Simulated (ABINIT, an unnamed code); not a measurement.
# A GW chain in ABINIT: KI (Fm-3m), part 2 of 3

How does a plane-wave GW calculation on KI (Fm-3m) run from the first input to the gap?

ABINIT 10.8.3.22 (patched build); PBE and many-body steps on it, plane waves. Known limits of the many-body steps: not at the basis limit; no spin-orbit coupling; coarse k mesh.

So far. Step 2 (Ground state): The gap is direct, at Γ.

### 3. Bands along the symmetry lines

Level of this step: DFT, PBE, plane waves, norm-conserving pseudopotentials (ABINIT).

The cheap functional maps the bands first; the places of the edges decide which points the dearer methods must see.

Contents of run.abi:

```
acell 3*1.0 Angstrom
rprim 
  0.000000000000 3.532775000000 3.532775000000
  3.532775000000 0.000000000000 3.532775000000
  3.532775000000 3.532775000000 -0.000000000000
ntypat 2
znucl 19 53
natom 2
typat 1 2
xred 
  0.000000000000 0.000000000000 0.000000000000
  0.500000000000 0.500000000000 0.500000000000
pp_dirpath "pseudos"
pseudos "K.upf, I.upf"
ecut 33
iscf -2
irdden 1
kptopt 0
nkpt 50
kpt 
  0.00000000 0.00000000 0.00000000
  0.06250000 0.00000000 0.06250000
  0.12500000 0.00000000 0.12500000
  0.18750000 0.00000000 0.18750000
  0.25000000 0.00000000 0.25000000
  0.31250000 0.00000000 0.31250000
  0.37500000 0.00000000 0.37500000
  0.43750000 0.00000000 0.43750000
  0.50000000 0.00000000 0.50000000
  0.51562500 0.03125000 0.51562500
  0.53125000 0.06250000 0.53125000
  0.54687500 0.09375000 0.54687500
  0.56250000 0.12500000 0.56250000
  0.57812500 0.15625000 0.57812500
  0.59375000 0.18750000 0.59375000
  0.60937500 0.21875000 0.60937500
  0.62500000 0.25000000 0.62500000
  0.37500000 0.37500000 0.75000000
  0.32812500 0.32812500 0.65625000
  0.28125000 0.28125000 0.56250000
  0.23437500 0.23437500 0.46875000
  0.18750000 0.18750000 0.37500000
  0.14062500 0.14062500 0.28125000
  0.09375000 0.09375000 0.18750000
  0.04687500 0.04687500 0.09375000
  0.00000000 0.00000000 0.00000000
  0.06250000 0.06250000 0.06250000
  0.12500000 0.12500000 0.12500000
  0.18750000 0.18750000 0.18750000
  0.25000000 0.25000000 0.25000000
  0.31250000 0.31250000 0.31250000
  0.37500000 0.37500000 0.37500000
  0.43750000 0.43750000 0.43750000
  0.50000000 0.50000000 0.50000000
  0.50000000 0.46875000 0.53125000
  0.50000000 0.43750000 0.56250000
  0.50000000 0.40625000 0.59375000
  0.50000000 0.37500000 0.62500000
  0.50000000 0.34375000 0.65625000
  0.50000000 0.31250000 0.68750000
  0.50000000 0.28125000 0.71875000
  0.50000000 0.25000000 0.75000000
  0.50000000 0.21875000 0.71875000
  0.50000000 0.18750000 0.68750000
  0.50000000 0.15625000 0.65625000
  0.50000000 0.12500000 0.62500000
  0.50000000 0.09375000 0.59375000
  0.50000000 0.06250000 0.56250000
  0.50000000 0.03125000 0.53125000
  0.50000000 0.00000000 0.50000000
istwfk *1
nband 15
nbdbuf 2
tolwfr 1e-08
nstep 40
prtwf 0
prtvol 0
indata_prefix "in"
outdata_prefix "out"
tmpdata_prefix "tmp"
```

Started as:

```sh
> abinit run.abi > log
```

Numbers of over 12 decimals in the logs are rounded to 6 here.

The program printed:

```text
.Version 10.8.3.22 of ABINIT. v10.8.2 released Aug 2026.

 Symmetries : space group Fm -3 m (#225); Bravais cF (face-center cubic)
[... echo of the input left out ...]
== DATASET  1 ==================================================================
-   mpi_nproc: 1, omp_nthreads: -1 (-1 if OMP is not activated)

--- !DatasetInfo
iteration_state: {dtset: 1, }
dimensions: {natom: 2, nkpt: 50, mband: 15, nsppol: 1, nspinor: 1, nspden: 1, mpw: 5434, }
cutoff_energies: {ecut:  33.0, pawecutdg:  -1.0, }
electrons: {nelect:   1.60000000E+01, charge:   0.00000000E+00, occopt:   1.00000000E+00, tsmear:   1.00000000E-02, }

 Real(R)+Recip(G) space primitive vectors, cartesian coordinates (Bohr,Bohr^-1):
 R(1)=  0.0000000  6.6759772  6.6759772  G(1)= -0.0748954  0.0748954  0.0748954
 R(2)=  6.6759772  0.0000000  6.6759772  G(2)=  0.0748954 -0.0748954  0.0748954
 R(3)=  6.6759772  6.6759772  0.0000000  G(3)=  0.0748954  0.0748954 -0.0748954
 Unit cell volume ucvol=  5.9507887E+02 bohr^3
 Angles (23,13,12)=  6.00000000E+01  6.00000000E+01  6.00000000E+01 degrees

 getcut: wavevector=  0.0000  0.0000  0.0000  ngfft=  50  50  50
         ecut(hartree)=     33.000   => boxcut(ratio)=   2.04876

--- Pseudopotential description ------------------------------------------------
- K Generated using ONCVPSP code by D. R. Hamann
- 19.00000   9.00000  171031                  znucl, zion, pspdat
12 -101130 2 -1 2222                          pspcod,pspxc,lmax,lloc,mmax
     nproj     2     2     2
  pspatm : epsatm=    8.42413758
         --- l  ekb(1:nproj) -->
             0   10.871123    0.806704
             1    4.379001    0.553647
             2   -3.405842   -1.029115
 pspatm: atomic psp has been read  and splines computed

- I Generated using ONCVPSP code by D. R. Hamann
- 53.00000   7.00000  171031                  znucl, zion, pspdat
12 -101130 2 -1 1196                          pspcod,pspxc,lmax,lloc,mmax
     nproj     2     2     2
  pspatm : epsatm=   19.17056757
         --- l  ekb(1:nproj) -->
[...]
pspatm: atomic psp has been read  and splines computed

--------------------------------------------------------------------------------

================================================================================
 prteigrs : about to open file out_EIG
 Non-SCF case, kpt    1 (  0.00000  0.00000  0.00000), residuals and eigenvalues=
  5.37E-09  2.67E-09  4.64E-09  9.40E-09  4.74E-09  2.52E-09  6.27E-09  7.47E-09
  8.38E-09  9.04E-09  8.83E-09  4.72E-09  9.54E-09  7.63E-09  6.78E-09
 -1.0430E+00 -4.3616E-01 -4.3616E-01 -4.3616E-01 -3.8166E-01  4.3563E-03
  4.3563E-03  4.3563E-03  1.4997E-01  2.4342E-01  2.4342E-01  2.4342E-01
[...]
Non-SCF case, kpt    2 (  0.06250  0.00000  0.06250), residuals and eigenvalues=
  5.86E-09  5.62E-09  3.55E-09  7.76E-09  2.58E-09  5.97E-09  4.57E-09  7.00E-09
[...]
4.90E-09  4.19E-09  4.83E-09  7.10E-09  5.33E-09  9.61E-09  6.21E-09  4.97E-09
  8.77E-09  9.27E-09  2.45E-09  5.00E-09  8.16E-09  8.00E-09  2.97E-07
[...]
Non-SCF case, kpt   49 (  0.50000  0.03125  0.53125), residuals and eigenvalues=
[...]
Non-SCF case, kpt   50 (  0.50000  0.00000  0.50000), residuals and eigenvalues=
[...]
-1.0429E+00 -4.3783E-01 -4.3684E-01 -4.3684E-01 -3.7641E-01 -3.2245E-02
 -9.0923E-03 -9.0923E-03  1.8588E-01  2.1643E-01  3.0214E-01  3.2412E-01
[...]
--- !ResultsGS
iteration_state: {dtset: 1, }
comment   : Summary of ground state results
lattice_vectors:
- [  0.0000000,   6.6759772,   6.6759772, ]
- [  6.6759772,   0.0000000,   6.6759772, ]
- [  6.6759772,   6.6759772,  -0.0000000, ]
lattice_lengths: [   9.44126,    9.44126,    9.44126, ]
lattice_angles: [ 60.000,  60.000,  60.000, ] # degrees, (23, 13, 12)
lattice_volume:   5.9507887E+02
convergence: {deltae:  0.000E+00, res2:  0.000E+00, residm:  9.989E-09, diffor:  0.000E+00, }
etotal    :  -4.31025253E+01
entropy   :   0.00000000E+00
fermie    :   4.35632526E-03
cartesian_stress_tensor: null
pressure_GPa: null
xred      :
- [  0.0000E+00,   0.0000E+00,   0.0000E+00,  K]
- [  5.0000E-01,   5.0000E-01,   5.0000E-01,  I]
cartesian_forces: null
force_length_stats: {min: null, max: null, mean: null, }

 Integrated electronic density in atomic spheres:
 ------------------------------------------------
 Atom  Sphere_radius  Integrated_density
[...]
================================================================================

 ----iterations are completed or convergence reached----

 Mean square residual over all n,k,spin=   64.626E-10; max=  99.885E-10
 reduced coordinates (array xred) for    2 atoms
       0.000000000000      0.000000000000      0.000000000000
       0.500000000000      0.500000000000      0.500000000000

 cartesian coordinates (angstrom) at end:
    1      0.000000     0.000000     0.000000
    2      3.532775     3.532775     3.532775
 length scales=  1.889726125908  1.889726125908  1.889726125908 bohr
              =  1.000000000000  1.000000000000  1.000000000000 angstroms
 prteigrs : about to open file out_EIG
 Eigenvalues (hartree) for nkpt=  50  k points:
 kpt#   1, nband= 15, wtk=  1.00000, kpt=  0.0000  0.0000  0.0000 (reduced coord)
[...]
kpt#   2, nband= 15, wtk=  1.00000, kpt=  0.0625  0.0000  0.0625 (reduced coord)
[...]
kpt#   3, nband= 15, wtk=  1.00000, kpt=  0.1250  0.0000  0.1250 (reduced coord)
[...]
kpt#  49, nband= 15, wtk=  1.00000, kpt=  0.5000  0.0313  0.5313 (reduced coord)
  -1.04290   -0.43782   -0.43688   -0.43685   -0.37633   -0.03208   -0.00944   -0.00939
   0.18689    0.21750    0.30266    0.32353    0.32502    0.35623    0.35769
 kpt#  50, nband= 15, wtk=  1.00000, kpt=  0.5000  0.0000  0.5000 (reduced coord)
  -1.04290   -0.43783   -0.43684   -0.43684   -0.37641   -0.03225   -0.00909   -0.00909
   0.18588    0.21643    0.30214    0.32412    0.32811    0.35619    0.35619

== END DATASET(S) ==============================================================
================================================================================

 -outvars: echo values of variables after computation  --------
            nband          15
             nkpt          50
          spgroup         225
 [... the other variables as echoed above ...]

 Calculation completed.
```

This step gave:

```
gap                        : 3.962 eV
k of the valence top       : 0, 0, 0
k of the conduction bottom : 0, 0, 0
least direct gap           : 3.962 eV
```

The gap is 3.962 eV, as in the run before at this level.

Electronic bands along the path, in eV, zero at the top of the highest filled band; v1 is the highest filled band, c1 the lowest empty one:

```csv
point,v4,v3,v2,v1,c1,c2,c3,c4
Γ,-10.50,0.00,0.00,0.00,3.96,6.51,6.51,6.51
halfway,-10.37,-0.78,-0.21,-0.21,5.29,5.53,7.61,7.90
X,-10.36,-1.00,-0.37,-0.37,4.94,5.77,8.10,8.70
halfway,-10.34,-0.96,-0.49,-0.37,5.14,6.01,8.21,8.34
U,-10.31,-0.85,-0.75,-0.38,5.62,6.64,7.63,8.28
jump to K,-10.31,-0.85,-0.75,-0.38,5.62,6.64,7.63,8.28
halfway,-10.33,-0.87,-0.30,-0.24,5.54,6.29,7.21,7.41
Γ,-10.50,0.00,0.00,0.00,3.96,6.51,6.51,6.51
halfway,-10.36,-0.76,-0.18,-0.18,5.06,6.58,7.12,7.12
L,-10.23,-1.32,-0.34,-0.34,5.52,7.72,8.16,8.16
halfway,-10.26,-1.10,-0.54,-0.39,6.04,6.86,7.39,8.28
W,-10.30,-0.73,-0.73,-0.60,6.47,6.47,6.64,8.19
halfway,-10.33,-0.92,-0.49,-0.48,5.36,6.17,7.89,8.32
X,-10.36,-1.00,-0.37,-0.37,4.94,5.77,8.10,8.70
```

The electronic bands as a text plot (rows in eV, shown from -8.0 to 7.2 only):

```
    6.9 |++++             ++++  ++++++++ ++++++      ++++++++
    6.3 |++++          +++ ++++++++++++++++++         +++++++++
    5.6 |    ++++++++++  ++     +              +++++++      ++ ++
    5.0 |    ++++++++++++        ++        ++++               +++
    4.4 | +++                      +++  +++
    3.7 |+                            ++
    3.1 |
    2.5 |
    1.8 |
    1.2 |
    0.6 |
   -0.1 |*********************************************          *
   -0.7 |    **********************        ****     *************
   -1.3 |                   **                 ********
   -2.0 |
   -2.6 |
   -3.2 |
   -3.9 |
   -4.5 |
   -5.1 |
   -5.8 |
   -6.4 |
   -7.0 |
   -7.7 |
         Γ           X  U|K            Γ         L        W     X
```

### 4. Empty states on the mesh, 2×2×2 mesh, 165 bands

The sums over transitions need many empty states on a uniform mesh; this step solves for them.

Contents of run.abi:

```
acell 3*1.0 Angstrom
rprim 
  0.000000000000 3.532775000000 3.532775000000
  3.532775000000 0.000000000000 3.532775000000
  3.532775000000 3.532775000000 -0.000000000000
ntypat 2
znucl 19 53
natom 2
typat 1 2
xred 
  0.000000000000 0.000000000000 0.000000000000
  0.500000000000 0.500000000000 0.500000000000
pp_dirpath "pseudos"
pseudos "K.upf, I.upf"
ecut 33
ngkpt 2 2 2
nshiftk 1
shiftk 0 0 0
kptopt 1
chksymbreak 0
iscf -2
irdden 1
istwfk *1
nband 165
nbdbuf 14
tolwfr 1e-09
nstep 60
prtvol 0
indata_prefix "in"
outdata_prefix "out"
tmpdata_prefix "tmp"
```

Started as:

```sh
> abinit run.abi > log
```

The program printed:

```text
.Version 10.8.3.22 of ABINIT. v10.8.2 released Aug 2026.

 Symmetries : space group Fm -3 m (#225); Bravais cF (face-center cubic)
[... echo of the input left out ...]
== DATASET  1 ==================================================================
-   mpi_nproc: 1, omp_nthreads: -1 (-1 if OMP is not activated)

--- !DatasetInfo
iteration_state: {dtset: 1, }
dimensions: {natom: 2, nkpt: 3, mband: 165, nsppol: 1, nspinor: 1, nspden: 1, mpw: 5434, }
cutoff_energies: {ecut:  33.0, pawecutdg:  -1.0, }
electrons: {nelect:   1.60000000E+01, charge:   0.00000000E+00, occopt:   1.00000000E+00, tsmear:   1.00000000E-02, }

 Real(R)+Recip(G) space primitive vectors, cartesian coordinates (Bohr,Bohr^-1):
 R(1)=  0.0000000  6.6759772  6.6759772  G(1)= -0.0748954  0.0748954  0.0748954
 R(2)=  6.6759772  0.0000000  6.6759772  G(2)=  0.0748954 -0.0748954  0.0748954
 R(3)=  6.6759772  6.6759772  0.0000000  G(3)=  0.0748954  0.0748954 -0.0748954
 Unit cell volume ucvol=  5.9507887E+02 bohr^3
 Angles (23,13,12)=  6.00000000E+01  6.00000000E+01  6.00000000E+01 degrees

 getcut: wavevector=  0.0000  0.0000  0.0000  ngfft=  50  50  50
         ecut(hartree)=     33.000   => boxcut(ratio)=   2.04876

--- Pseudopotential description ------------------------------------------------
- K Generated using ONCVPSP code by D. R. Hamann
- 19.00000   9.00000  171031                  znucl, zion, pspdat
12 -101130 2 -1 2222                          pspcod,pspxc,lmax,lloc,mmax
     nproj     2     2     2
  pspatm : epsatm=    8.42413758
         --- l  ekb(1:nproj) -->
             0   10.871123    0.806704
             1    4.379001    0.553647
             2   -3.405842   -1.029115
 pspatm: atomic psp has been read  and splines computed

- I Generated using ONCVPSP code by D. R. Hamann
- 53.00000   7.00000  171031                  znucl, zion, pspdat
12 -101130 2 -1 1196                          pspcod,pspxc,lmax,lloc,mmax
     nproj     2     2     2
  pspatm : epsatm=   19.17056757
         --- l  ekb(1:nproj) -->
[...]
pspatm: atomic psp has been read  and splines computed

--------------------------------------------------------------------------------

================================================================================
 prteigrs : about to open file out_EIG
 Non-SCF case, kpt    1 (  0.00000  0.00000  0.00000), residuals and eigenvalues=
  1.27E-10  1.37E-10  2.10E-10  8.56E-10  5.20E-10  1.97E-10  3.34E-10  5.81E-10
  2.29E-10  1.89E-10  3.35E-10  5.97E-10  2.79E-10  6.28E-10  2.33E-10  2.69E-10
  5.47E-10  2.69E-10  3.45E-10  3.76E-10  7.60E-10  2.20E-10  4.89E-10  3.34E-10
[...]
3.59E-08  5.52E-08  7.20E-05  4.13E-05  1.02E-04
 -1.0430E+00 -4.3616E-01 -4.3616E-01 -4.3616E-01 -3.8166E-01  4.3563E-03
  4.3563E-03  4.3563E-03  1.4997E-01  2.4342E-01  2.4342E-01  2.4342E-01
  2.6985E-01  2.6985E-01  3.6592E-01  4.7509E-01  4.7509E-01  4.7509E-01
[...]
2.7600E+00  2.7600E+00  2.7665E+00  2.7886E+00  2.7886E+00  2.7886E+00
  2.8403E+00  2.8403E+00  2.8403E+00  2.8564E+00  2.8564E+00  2.8564E+00
[...]
prteigrs : prtvol=0 or 1, do not print more k-points.

--- !ResultsGS
iteration_state: {dtset: 1, }
comment   : Summary of ground state results
lattice_vectors:
- [  0.0000000,   6.6759772,   6.6759772, ]
- [  6.6759772,   0.0000000,   6.6759772, ]
- [  6.6759772,   6.6759772,  -0.0000000, ]
lattice_lengths: [   9.44126,    9.44126,    9.44126, ]
lattice_angles: [ 60.000,  60.000,  60.000, ] # degrees, (23, 13, 12)
lattice_volume:   5.9507887E+02
convergence: {deltae:  0.000E+00, res2:  0.000E+00, residm:  9.929E-10, diffor:  0.000E+00, }
etotal    :  -4.31025253E+01
entropy   :   0.00000000E+00
fermie    :   4.35632526E-03
cartesian_stress_tensor: null
pressure_GPa: null
xred      :
- [  0.0000E+00,   0.0000E+00,   0.0000E+00,  K]
- [  5.0000E-01,   5.0000E-01,   5.0000E-01,  I]
cartesian_forces: null
force_length_stats: {min: null, max: null, mean: null, }

 Integrated electronic density in atomic spheres:
 ------------------------------------------------
 Atom  Sphere_radius  Integrated_density
[...]
================================================================================

 ----iterations are completed or convergence reached----

 Mean square residual over all n,k,spin=   38.576E-11; max=  99.291E-11
 reduced coordinates (array xred) for    2 atoms
       0.000000000000      0.000000000000      0.000000000000
       0.500000000000      0.500000000000      0.500000000000

 cartesian coordinates (angstrom) at end:
    1      0.000000     0.000000     0.000000
    2      3.532775     3.532775     3.532775
 length scales=  1.889726125908  1.889726125908  1.889726125908 bohr
              =  1.000000000000  1.000000000000  1.000000000000 angstroms
 prteigrs : about to open file out_EIG
 Eigenvalues (hartree) for nkpt=   3  k points:
 kpt#   1, nband=165, wtk=  0.12500, kpt=  0.0000  0.0000  0.0000 (reduced coord)
[...]
2.64419    2.70622    2.75167    2.75167    2.75167    2.76003    2.76003    2.76003
   2.76649    2.78865    2.78865    2.78865    2.84031    2.84031    2.84031    2.85643
   2.85643    2.85643    2.98282    2.98436    2.98548
 prteigrs : prtvol=0 or 1, do not print more k-points.

== END DATASET(S) ==============================================================
================================================================================

 -outvars: echo values of variables after computation  --------
            nband         165
             nkpt           3
          spgroup         225
 [... the other variables as echoed above ...]

 Calculation completed.
```

This step gave:

| Property | Result |
| --- | --- |
| gap | 3.962 eV |
| k of the valence top | 0, 0, 0 |
| k of the conduction bottom | 0, 0, 0 |
| least direct gap | 3.962 eV |
| k points computed | 3 |
| lowest point of the top converged band, above the valence top | 74.9856 eV |

On this mesh the gap is 3.962 eV.

### 5. Screening, 2×2×2 mesh, 151 bands, screening to 176.9 eV

The RPA dielectric matrix is built and inverted for each q.

This step: RPA screening on PBE, plane waves, norm-conserving pseudopotentials.

run.abi, as its differences from that of step 4:

```diff
@@ -20,10 +20,11 @@
 chksymbreak 0
-iscf -2
-irdden 1
 istwfk *1
-nband 165
-nbdbuf 14
-tolwfr 1e-09
-nstep 60
-prtvol 0
+occopt 1
+irdwfk 1
+optdriver 3
+nband 151
+ecuteps 6.5
+inclvkb 2
+awtr 1
+symchi 1
 indata_prefix "in"
```

Started as:

```sh
> abinit run.abi > log
```

The program printed:

```text
.Version 10.8.3.22 of ABINIT. v10.8.2 released Aug 2026.

 Symmetries : space group Fm -3 m (#225); Bravais cF (face-center cubic)
[... echo of the input left out ...]
== DATASET  1 ==================================================================
-   mpi_nproc: 1, omp_nthreads: -1 (-1 if OMP is not activated)

--- !DatasetInfo
iteration_state: {dtset: 1, }
dimensions: {natom: 2, nkpt: 3, mband: 151, nsppol: 1, nspinor: 1, nspden: 1, mpw: 5434, }
cutoff_energies: {ecut:  33.0, pawecutdg:  -1.0, }
electrons: {nelect:   1.60000000E+01, charge:   0.00000000E+00, occopt:   1.00000000E+00, tsmear:   1.00000000E-02, }

 SCREENING: Calculation of the susceptibility and dielectric matrices

 Based on a program developped by R.W. Godby, V. Olevano, G. Onida, and L. Reining.
 Incorporated in ABINIT by V. Olevano, G.-M. Rignanese, and M. Torrent.
.Using double precision arithmetic ; gwpc =  8

[... cell and pseudopotentials left out ...]
--------------------------------------------------------------------------------

 ==== K-mesh for the wavefunctions ====
 Number of points in the irreducible wedge :     3
[... list of points left out ...]
 Together with 48 symmetry operations and time-reversal symmetry
 yields     8 points in the full Brillouin Zone.

 ==== Q-mesh for the screening function ====
 Number of points in the irreducible wedge :     3
[... list of points left out ...]
 Together with 48 symmetry operations and time-reversal symmetry
 yields     8 points in the full Brillouin Zone.

 setmesh: FFT mesh size selected  =    36x   36x   36
          total number of points  =        46656

 vcoul_init : cutoff-mode = AUXILIARY_FUNCTION
 q-points for optical limit:   1
     1)      0.000010    0.000020    0.000030

- screening: taking advantage of time-reversal symmetry
- Maximum band index for partially occupied states nbvw = 8
- Remaining bands to be divided among processors   nbcw = 143
- Number of bands treated by each node ~143

 Number of electrons calculated from density =   16.0000; Expected =   16.0000
 average of density, n =  0.026887
 r_s =    2.0707
 omega_plasma =   15.8172 [eV]

 calculating chi0 at frequencies [eV] :
  1    0.000000E+00    0.000000E+00
  2    0.000000E+00    1.581715E+01

--------------------------------------------------------------------------------
  q-point number  1        q = ( 0.000000, 0.000000, 0.000000) [r.l.u.]
--------------------------------------------------------------------------------
[... chi0 elements left out ...]
 For q-point:  0.000010 0.000020 0.000030
  dielectric constant =   3.2038
  dielectric constant without local fields =   3.9076

  Average fulfillment of the sum rule on Im[epsilon] for q-point    1 :     82.28  [%]
[... wings left out ...]
  q-point number  2        q = ( 0.500000, 0.000000, 0.000000) [r.l.u.]
--------------------------------------------------------------------------------
[... chi0 elements left out ...]
  Average fulfillment of the sum rule on Im[epsilon] for q-point    2 :     86.62  [%]

 [... 1 further q-points ...]
```

Numbers from this step:

| Item | Value |
| --- | --- |
| ε∞ with local fields, on this mesh, along the program's q direction | 3.204 |
| the same without local fields | 3.908 |
| plasma frequency | 15.82 eV |
| plane waves in the screening matrix | 459 |

Local fields lower ε∞ by 18 %. On a Γ-centred mesh this coarse the value itself is usually too large, while a short band sum pulls it down.

(Part 2 of 3 ends here.)

[Paths, hosts, dates, memory and timing lines, banners, echoed tables and standing remarks are left out of the program output.]

[Logs are printed without paths, hosts, clocks, repeated set-up lines and the standing remarks that a program may print on its own settings, such as how far it seeks lower states.]

[Runs of the session that timed out or met a known fault of the program may be left out.]

[Hosts, paths, dates, database ids (printed as entryN), source tags and the programs' standing remarks are cut or masked in the printed files.]

[G0W0 gaps are taken among the corrected bands and points alone; a level outside them can change the order at an edge.]

[Where the unnamed code stands beside ABINIT at settings called matched, ABINIT's density can come from a denser mesh and the files from another edition; pairs whose starting gaps differed by over 0.03 eV were left out, so agreement reads better than it is.]
